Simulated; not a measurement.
## The self-interstitial Cl_i (8-fold void) in KCl (Fm-3m) at charge +1

One charge state (+1) of a self-interstitial in KCl (Fm-3m), run in a cell of 54 host atoms with 1 Cl put in.

Program: an electronic-structure code. Level of theory: plane-wave PAW DFT, PBEsol and r2SCAN; relaxation and single points of a defect supercell at fixed charge in a uniform background. Results are calculated unless marked as measured.

Report form: the programs' logs are mostly left out.

In doubt: warnings of the run leave room for a lower electronic state (step 2), so energies may not be the lowest and differences between runs may mislead.

## 1. The structure

The cell holds 55 atoms: 27 K and 28 Cl. Its edges and angles: a = 13.243 Å, b = 13.243 Å, c = 13.243 Å, α = 60.0°, β = 60.0°, γ = 60.0°. It derives from KCl (space group Fm-3m). Nearest the centre at fractional (0.750, 0.083, 0.750): Cl55 at 0.00 Å, Cl54 at 2.70 Å, K41 at 2.70 Å, K5 at 2.70 Å, Cl40 at 2.70 Å, K37 at 2.70 Å, Cl24 at 2.70 Å, Cl42 at 2.70 Å. The cell carries charge +1.

As a file:

```xyz
55
Lattice="0.0000 9.3644 9.3644 9.3644 0.0000 9.3644 9.3644 9.3644 0.0000" Properties=species:S:1:pos:R:3 pbc="T T T"
K     0.0000    0.0000    0.0000
Cl    3.1215    3.1215    3.1215
K     3.1215    3.1215    0.0000
Cl    6.2430    6.2430    3.1215
K     6.2430    6.2430    0.0000
Cl    9.3644    9.3644    3.1215
K     3.1215    0.0000    3.1215
Cl    6.2430    3.1215    6.2430
K     6.2430    3.1215    3.1215
Cl    9.3644    6.2430    6.2430
K     9.3644    6.2430    3.1215
Cl   12.4859    9.3644    6.2430
K     6.2430    0.0000    6.2430
Cl    9.3644    3.1215    9.3644
K     9.3644    3.1215    6.2430
Cl   12.4859    6.2430    9.3644
K    12.4859    6.2430    6.2430
Cl   15.6074    9.3644    9.3644
K     0.0000    3.1215    3.1215
Cl    3.1215    6.2430    6.2430
K     3.1215    6.2430    3.1215
Cl    6.2430    9.3644    6.2430
K     6.2430    9.3644    3.1215
Cl    9.3644   12.4859    6.2430
K     3.1215    3.1215    6.2430
Cl    6.2430    6.2430    9.3644
K     6.2430    6.2430    6.2430
Cl    9.3644    9.3644    9.3644
K     9.3644    9.3644    6.2430
Cl   12.4859   12.4859    9.3644
K     6.2430    3.1215    9.3644
Cl    9.3644    6.2430   12.4859
K     9.3644    6.2430    9.3644
Cl   12.4859    9.3644   12.4859
K    12.4859    9.3644    9.3644
Cl   15.6074   12.4859   12.4859
K     0.0000    6.2430    6.2430
Cl    3.1215    9.3644    9.3644
K     3.1215    9.3644    6.2430
Cl    6.2430   12.4859    9.3644
K     6.2430   12.4859    6.2430
Cl    9.3644   15.6074    9.3644
K     3.1215    6.2430    9.3644
Cl    6.2430    9.3644   12.4859
K     6.2430    9.3644    9.3644
Cl    9.3644   12.4859   12.4859
K     9.3644   12.4859    9.3644
Cl   12.4859   15.6074   12.4859
K     6.2430    6.2430   12.4859
Cl    9.3644    9.3644   15.6074
K     9.3644    9.3644   12.4859
Cl   12.4859   12.4859   15.6074
K    12.4859   12.4859   12.4859
Cl   15.6074   15.6074   15.6074
Cl    7.8037   14.0467    7.8037
```

The host's dielectric constants go in as inputs: 2.38 for the electrons alone, 5.25 with the ions, from a response run on this crystal (DFPT, PBEsol) at that run's own cell.

The cell's shortest repeat is 13.2 Å.

## 2. Relaxing the atoms, PBEsol

Random displacements of about 0.05 Å break the site symmetry at the start, so that the relaxation can reach a distorted minimum if there is one. Forces are taken at one point at (¼, ¼, ¼). The cell holds 1 electron fewer than the neutral one, with a uniform background that keeps it neutral on the whole.

A first try with fixed occupations did not converge (80 cycles in all, 33 s). This run has a Fermi–Dirac width of 0.01 eV.

Input file qp1.relax_smeared/input.yaml:

```yaml
crystal:
  lattice:
    - [0.0, 3.12148172, 3.12148172]
    - [3.12148172, 0.0, 3.12148172]
    - [3.12148172, 3.12148172, 0.0]
  atoms:
    - { symbol: K, position: [0.0, 0.0, 0.0] }
    - { symbol: Cl, position: [0.5, 0.5, 0.5] }
  supercell: [3, 3, 3]
  defects: [{ interstitial: { symbol: Cl, position: [0.75, 0.083333, 0.75] } }]
total_charge: 1
basis:
  ecutwfc: 420
  xc_grid: 2
hamiltonian:
  xc: pbesol
kpoints:
  mp_grid: { grid: [1, 1, 1], shift: [0.25, 0.25, 0.25] }
scf:
  occupations: { method: fermi_dirac, width: 0.01 }
  max_iter: 80
output:
  forces: true
  charged_corrections: { epsilon: 2.38, static_epsilon: 5.25 }
relax:
  f_tol: 0.02
  max_steps: 80
  random_displacement: { amplitude: 0.05, seed: 8499 }
checkpoint:
  write: "../qp1.relax_smeared.run"
  compress: false
  write_wavefunctions: true
  write_every: 100000
```

Started as:

```
$ dft run input.yaml --threads 8 --pin off --max-ram 14131MiB --backend cpu --events-out ev --progress --plain --runs-dir out
```

Run time: 3.9 min. Hardware: 8 threads of Intel Xeon 6975P-C (Granite Rapids), shared host; peak memory 3.1 GiB.

Step by step (22 of 26):

```
step  energy less that of the first step (eV)  largest force component (eV/Å)
   1                                   0.0000                          0.8107
   2                                  -0.9376                          0.4807
   3                                  -1.2760                          0.9995
   5                                  -1.8422                          0.5142
   6                                  -2.0226                          0.3475
   7                                  -2.1384                          0.1688
   8                                  -2.2403                          0.3126
   9                                  -2.3191                          0.1521
  11                                  -2.4697                          0.2516
  12                                  -2.5697                          0.1966
  13                                  -2.6407                          0.1891
  14                                  -2.6557                          0.2351
  15                                  -2.6627                          0.0282
  16                                  -2.6627                          0.0295
  18                                  -2.6728                          0.1228
  19                                  -2.6847                          0.1195
  20                                  -2.7253                          0.0490
  21                                  -2.7399                          0.2526
  22                                  -2.7647                          0.1318
  24                                  -2.8007                          0.0121
  25                                  -2.8020                          0.0218
  26                                  -2.8027                          0.0093
```

The atoms that moved most (Å, from the sites as typed, ahead of the random displacement, the mean shift of all atoms taken out):

```
atom      dx      dy      dz  length
Cl55  -1.448  -1.448   1.530   2.556
Cl40  -1.490  -1.490  -0.029   2.107
 K45   0.518  -0.415  -0.028   0.664
  K3  -0.415   0.518  -0.028   0.664
Cl28   0.247   0.069  -0.028   0.258
Cl16   0.068   0.247  -0.028   0.258
 K35   0.137   0.137  -0.028   0.196
 K47   0.183   0.047  -0.029   0.191
```

The largest force component ends at 0.0093 eV/Å, within the tolerance of 0.02 eV/Å. The energy fell by 2.80 eV, counted from the randomly displaced start.

Neighbours of Cl55 at the end:

```
atom  distance (Å)
Cl40         2.266
 K47         3.192
  K5         3.192
 K41         3.206
  K9         3.208
 K45         3.672
  K3         3.672
Cl24         4.320
Cl54         4.320
 Cl4         4.323
Cl46         4.323
Cl42         4.333
```

Among the atoms that came to bonding distance: Cl40–Cl55 2.27 Å (from 2.70); Cl40–Cl38 2.28 Å (from 4.41).

## 3. Single point on the relaxed structure

The relaxed structure is kept and the sampling changed to a 2×2×2 shifted mesh. This run also reports how far each state near the gap is spread.

The sampling is now a 2×2×2 shifted mesh.

Input file qp1.point/input.yaml:

```yaml
crystal:
  checkpoint: "../qp1.relax_smeared.run"
  host: checkpoint
total_charge: 1
basis:
  ecutwfc: 420
  xc_grid: 2
hamiltonian:
  xc: pbesol
kpoints:
  mp_grid: { grid: [2, 2, 2], shift: [0.5, 0.5, 0.5] }
scf:
  occupations: { method: fermi_dirac, width: 0.01 }
  max_iter: 80
output:
  forces: true
  eigenvalues: true
  charged_corrections:
    epsilon: 2.38
    static_epsilon: 5.25
    defect_position: [0.75, 0.083333, 0.75]
  eigenstates: { localisation: true }
  populations: true
  band_densities: [{ bands: [v1, v1] }, { bands: [c1, c1] }]
  write_density: true
  write_potential: true
  volumetric_format: npy
checkpoint:
  read: "../qp1.relax_smeared.run"
  write: "../qp1.point.run"
  compress: false
  write_wavefunctions: false
  write_every: 100000
```

The job ended after 40 s (8 threads; peak memory 7.5 GiB; 5 min of CPU time).

Under PBEsol at a 2×2×2 shifted mesh the largest force component on this structure is 0.01 eV/Å.

From eigenstates.tsv, first k-point; energies on the run's zero. The participation number counts the atoms that a state is spread over, of 55; bands count from 0.

```
spin  band  energy (eV)  occupation  participation  largest share on  share
both   213        0.969        2.00           14.5              Cl36   0.13
both   214        0.973        2.00           19.1              Cl32   0.11
both   215        0.984        2.00           18.9              Cl12   0.08
both   216        1.030        2.00           23.8              Cl10   0.06
both   217        1.088        2.00           24.5              Cl32   0.06
both   218        1.106        2.00           22.9              Cl10   0.06
both   219        3.231        0.00            3.2              Cl40   0.40
both   220        6.405        0.00           54.0                K3   0.02
both   221        7.460        0.00           49.8              Cl55   0.04
both   222        7.717        0.00           50.0               K33   0.04
both   223        7.750        0.00           47.3               K33   0.04
```

Under PBEsol at the first k-point of a 2×2×2 shifted mesh, the highest filled state is spread over 23 of 55 atoms, and the lowest empty one, 2.12 eV above it, is spread over 3 of 55 atoms.

Valence electrons by atom (Löwdin), nearest atoms first, with the excess over far atoms of the same element, which can also hold differences between inequivalent host sites (the log counts sites from 0):

```
atom  distance from the centre (Å)  electrons  excess
Cl55                          2.56      7.283  -0.384
Cl24                          2.67      7.696   0.029
Cl54                          2.68      7.696   0.029
Cl42                          2.75      7.693   0.026
 K41                          2.75      8.238   0.001
 K47                          2.77      8.237   0.000
  K5                          2.77      8.237   0.000
 K37                          2.79      8.239   0.002
```

Smooth density of the highest filled band in the ac plane at fractional y = 0.083, through the centre.

Values in units of 1e-2 Å⁻³, 13 rows by 16 columns, each cell a mean:
```
0.0 0.0 0.3 0.3 0.0 0.0 0.0 0.1 0.3 0.1 0.0 0.0 0.0 0.1 0.0 0.0
0.0 0.0 0.5 1.4 0.4 0.0 0.0 0.1 1.2 0.8 0.1 0.0 0.0 0.4 0.4 0.1
0.0 0.0 0.1 0.5 0.3 0.0 0.0 0.0 0.4 0.6 0.1 0.0 0.0 0.1 0.3 0.1
0.0 0.0 0.0 0.0 0.0 0.0 0.0 0.0 0.0 0.0 0.0 0.0 0.0 0.0 0.0 0.0
0.0 0.0 0.1 0.0 0.0 0.0 0.0 0.0 0.0 0.0 0.0 0.0 0.0 0.0 0.0 0.0
0.0 0.0 0.5 0.8 0.1 0.0 0.0 0.1 0.4 0.2 0.0 0.0 0.0 0.0 0.0 0.0
0.0 0.0 0.3 1.2 0.5 0.0 0.0 0.0 0.4 0.4 0.1 0.0 0.0 0.0 0.0 0.0
0.0 0.0 0.0 0.1 0.1 0.0 0.0 0.0 0.0 0.1 0.0 0.0 0.0 0.0 0.0 0.0
0.0 0.0 0.0 0.0 0.0 0.0 0.0 0.0 0.0 0.0 0.0 0.0 0.0 0.0 0.0 0.0
0.0 0.0 0.3 0.4 0.1 0.0 0.0 0.2 0.5 0.2 0.0 0.0 0.0 0.0 0.0 0.0
0.0 0.0 0.2 1.0 0.3 0.0 0.0 0.1 1.1 0.9 0.1 0.0 0.0 0.0 0.0 0.0
0.0 0.0 0.0 0.2 0.2 0.0 0.0 0.0 0.2 0.4 0.1 0.0 0.0 0.0 0.0 0.0
0.0 0.0 0.0 0.0 0.0 0.0 0.0 0.0 0.0 0.0 0.0 0.0 0.0 0.0 0.0 0.0
```
Columns run along a (13.2 Å), rows up along c (13.2 Å).

Smooth density of the lowest empty band in the ac plane at fractional y = 0.083, through the centre.

Ten steps, logarithmic in the rise over the least value, from '0' (0.00 × 1e-2 Å⁻³) to '9' (3.63 × 1e-2 Å⁻³), each cell a mean:
```
0000000000000000000000000000000111110
0000000000000000000000000000001111000
0000000000000000000000000000000111000
0000000000000000000000000000001110000
0000000000000000000000000000000111000
0000000000000000000000000112222111000
0000000000000000000000000123444431000
0000000000000000000000000023567664300
0000000000000000000000000002478887531
1000000000000000000000000001246898753
2000000000000000000000000002467766653
1000000000000000000000000000258998521
0000000000000000000000000002456688741
0000000000000000000000000000369986321
0000000000000000000000000002356899741
0000000000000000000000000000369986542
0000000000000000000000000002346899741
0000000000000000000000000001468866542
0000000000000000000000000111247998520
0000000000000000000000000123566667642
0000000000000000000000000023568987421
0000000000000000000000000012356888752
2000000000000000000000000001234567653
1000000000000000000000000000012344432
```
Columns run along a (13.2 Å), rows up along c (13.2 Å).

Electrostatic potential energy in the ac plane at fractional y = 0.083, through the centre. With pseudopotentials it is smooth inside the atoms' cores, unlike the true potential.

Ten even steps from '0' (-3.7 eV) to '9' (7.5 eV), each cell a mean:
```
2589999985200478999986200268999987520
3578877888632468987888743468887788753
7788852268887778873147887778984136887
9899984247999889985105899999997314799
9999999878999999999767899999999877899
9999999988899999999988899999999998889
8999999876567899999876678899999887667
5789999863013689999875224689999876422
2579999974000368999986200468888887520
4578877887532368988888643467875567764
7788852368877778986568887778873015787
9999974137999899997557999988886213689
9999998778999999999888999999987766789
9999999988899999999988899999975567889
8999999876667899999876567899973014788
8899999874113689999874213678985202577
7889999986200368999986310368887655677
7888865788643468887788754567876677787
8889730048987778973137888778873126888
9999972005999999996215899999985103789
9999998657999999999877899999998755789
9999999988999999999988899999999887788
8999999877678999999876667899999877667
6799999874224789999875213689999986433
```
Columns run along a (13.2 Å; values clipped at the 3rd and 97th percentile), rows up along c (13.2 Å).

## 4. Single point, r2SCAN

r2SCAN on the same structure is run to see how far the result rests on the functional, though not on the errors that semilocal functionals share; the sampling changes too, to one point at (¼, ¼, ¼), so differences hold both changes.

The sampling is now one point at (¼, ¼, ¼).

Input file qp1.r2scan/input.yaml:

```yaml
crystal:
  checkpoint: "../qp1.relax_smeared.run"
  host: checkpoint
total_charge: 1
basis:
  ecutwfc: 500
  xc_grid: 2
hamiltonian:
  xc: r2scan
kpoints:
  mp_grid: { grid: [1, 1, 1], shift: [0.25, 0.25, 0.25] }
scf:
  occupations: { method: fermi_dirac, width: 0.01 }
  max_iter: 80
output:
  forces: true
  eigenvalues: true
  charged_corrections:
    epsilon: 2.38
    static_epsilon: 5.25
    defect_position: [0.75, 0.083333, 0.75]
checkpoint:
  write: "../qp1.r2scan.run"
  compress: false
  write_wavefunctions: false
  write_every: 100000
```

Wall time 18 s (8 threads); peak memory 3.8 GiB; 2.1 min of CPU time.

Under r2SCAN at one point at (¼, ¼, ¼) the largest force component on this structure is 0.10 eV/Å, so it isn't at rest in these settings. Filled and empty levels lie 2.43 eV apart, against 2.12 eV under PBEsol at the same k-points.

## 5. What came out

- charge: +1
- total moment: none, the run has no spin polarisation
- energy gained in the first finished relaxation of this state as set up: 2.80 eV, from the start as set up
- largest displacement from the places given at the start (PBEsol): 2.56 Å
- neighbours of Cl55 (PBEsol): Cl 2.27, K 3.19, K 3.19, K 3.21, K 3.21, K 3.67, K 3.67 Å
- highest filled state at the first k-point: spread over 23 of 55 atoms
- lowest empty state at the first k-point: 2.12 eV above it, spread over 3 of 55 atoms

What this shows: At charge +1 the cell relaxes by 2.80 eV from its start (a figure that depends in part on that start) in its first finished relaxation; after the last one (PBEsol) atoms stand up to 2.56 Å from the places given at the start; at the first k-point the highest filled state is spread over 23 of 55 atoms and the lowest empty one lies 2.12 eV above it. The energy fell by 2.803 eV from the randomly displaced start; against the sites as typed, Cl55 ends farthest off, by 2.56 Å, once the mean shift is taken out. Cl55 ends 2.56 Å from where it was put, so the defect's name tells the start alone. Fixed occupations did not converge here, and a width of 0.01 eV did. Limits: PBEsol makes the gap too small and tends to spread out bound carriers.

[Logs are printed without paths, hosts, clocks, repeated set-up lines and the standing remarks that a program may print on its own settings, such as how far it seeks lower states.]

[Hosts, paths, dates, database ids (printed as entryN), source tags and the programs' standing remarks are cut or masked in the printed files.]

[A defect's name tells the site on which it was built; relaxed atoms can leave that site.]

[For some hosts the program warned that the k-mesh of the response run may be too coarse for force constants and the static dielectric constant; such warnings are not shown here.]
